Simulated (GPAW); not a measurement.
# Calculated records

### GaAs (P6_3mc): one start, several treatments of the self-energy

It takes space group P6_3mc (No. 186, hexagonal). The conventional cell has a = 3.994 Å, b = 3.994 Å, c = 6.586 Å, α = 90.00°, β = 90.00°, γ = 120.00°. Nearest to Ga lie 4 As at 2.45 to 2.46 Å. Nearest to As lie 4 Ga at 2.45 to 2.46 Å. Farther neighbours are not listed.

| Quantity | Value |
| --- | --- |
| method | DFT, LDA, plane waves, PAW (and 3 further levels or steps) |
| program | GPAW 26.7.0 |
| settings of one run | cutoff 450 eV, GPAW PAW setups 1.2.1 data release, 3×3×2 k-mesh, nbands 428 |
| cost | 6 runs, 4 min in all on 4 MPI ranks of Arm Neoverse V1, shared host (the runs of this entry) |
| notes | The cell and positions are those that the Materials Project relaxed with its own functionals (PBE, PBE+U or r2SCAN), kept fixed. This is not the form that GaAs usually takes at ambient conditions. Limits: no spin-orbit coupling. Bands and cutoff are finite, so the gap is not at the basis limit. The miss can reach some tenths of an eV and take either sign; the mesh is an error of its own. The 3×3×2 mesh is coarse for this cell, which bears on the long-range parts of exchange and screening. |
| G0W0, Godby-Needs plasmon pole | 1.497 eV |
| one-shot HSE06 | 1.322 eV |
| G0W0, extrapolated in the cutoff | 1.607 eV |
| one-shot Hartree-Fock | 6.617 eV |
| G0W0, full frequency, Hilbert transform | 1.517 eV |
| known limits | not at the basis limit; no spin-orbit coupling; coarse k mesh |

One-shot HSE06: −0.175 eV against G0W0, Godby-Needs plasmon pole. G0W0, extrapolated in the cutoff: +0.110 eV against G0W0, Godby-Needs plasmon pole, at other bands or cutoff, so not like for like.

[Runs of the session that timed out or met a known fault of the program may be left out.]

[Hosts, paths, dates, database ids (printed as entryN), source tags and the programs' standing remarks are cut or masked in the printed files.]
